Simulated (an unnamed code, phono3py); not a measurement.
# Calculated records

```
BaO (Fm-3m): lattice thermal conductivity
1.0
     0.00000    2.71709    2.71709
     2.71709    0.00000    2.71709
     2.71709    2.71709    0.00000
Ba O
1 1
Direct
  0.00000 0.00000 0.00000
  0.50000 0.50000 0.50000
# method: DFT LDA, scalar-relativistic, plane waves, PAW; PAW set soft_1
# program: unnamed code
# settings of one run: cutoff 420 eV, 6×6×6 k-mesh, fixed occupations, search for lower states off, third order supercell 3×3×3, pair cutoff 3.993 Å, distances inside cutoff 2, atoms in the supercell 54, q-mesh of the transport sums 19×19×19, isotopes natural, dipole term asked on, 6×6×6 q-mesh, PAW set soft 1
# cost: 6 runs, 27 min in all on 8 threads of Arm Neoverse V1, shared host (the runs of this entry)
# notes: The database entry behind the starting cell differs from later determinations by our own check (about 0.7 % short). The program’s warnings: rigid motions undeclared and third order batch solves more supercells. The first rung (16 atoms, cutoff 2.87 Å) gave 6.55 W/(m K) by relaxation time for 0.16 times the cost of the last; short cutoffs miss scattering channels and can err either way, and the meshes changed too. A measured thermal conductivity near room temperature is 2.3 W/m/K (arXiv:1611.05714); the calculated 3.56 W/m/K differs by +55 %. The relaxed cell is 4 % smaller in volume than the database cell, which stiffens most phonons and usually raises κ; [rest of the remark cut]
# highest frequency: 404.6 cm⁻¹
# Debye temperature from the second moment: 336 K
# κ at 300 K (relaxation time): 3.307 W/m/K
# κ at 300 K (full solution): 3.556 W/m/K
# mean free path at half of κ: 3.49 nm
# share of κ above the three lowest branches: 0.303
```

[Logs are printed without paths, hosts, clocks, repeated set-up lines and the standing remarks that a program may print on its own settings, such as how far it seeks lower states.]

[Hosts, paths, dates, database ids (printed as entryN), source tags and the programs' standing remarks are cut or masked in the printed files.]

[A step with changed settings may run another functional than the one named; its input shows which.]
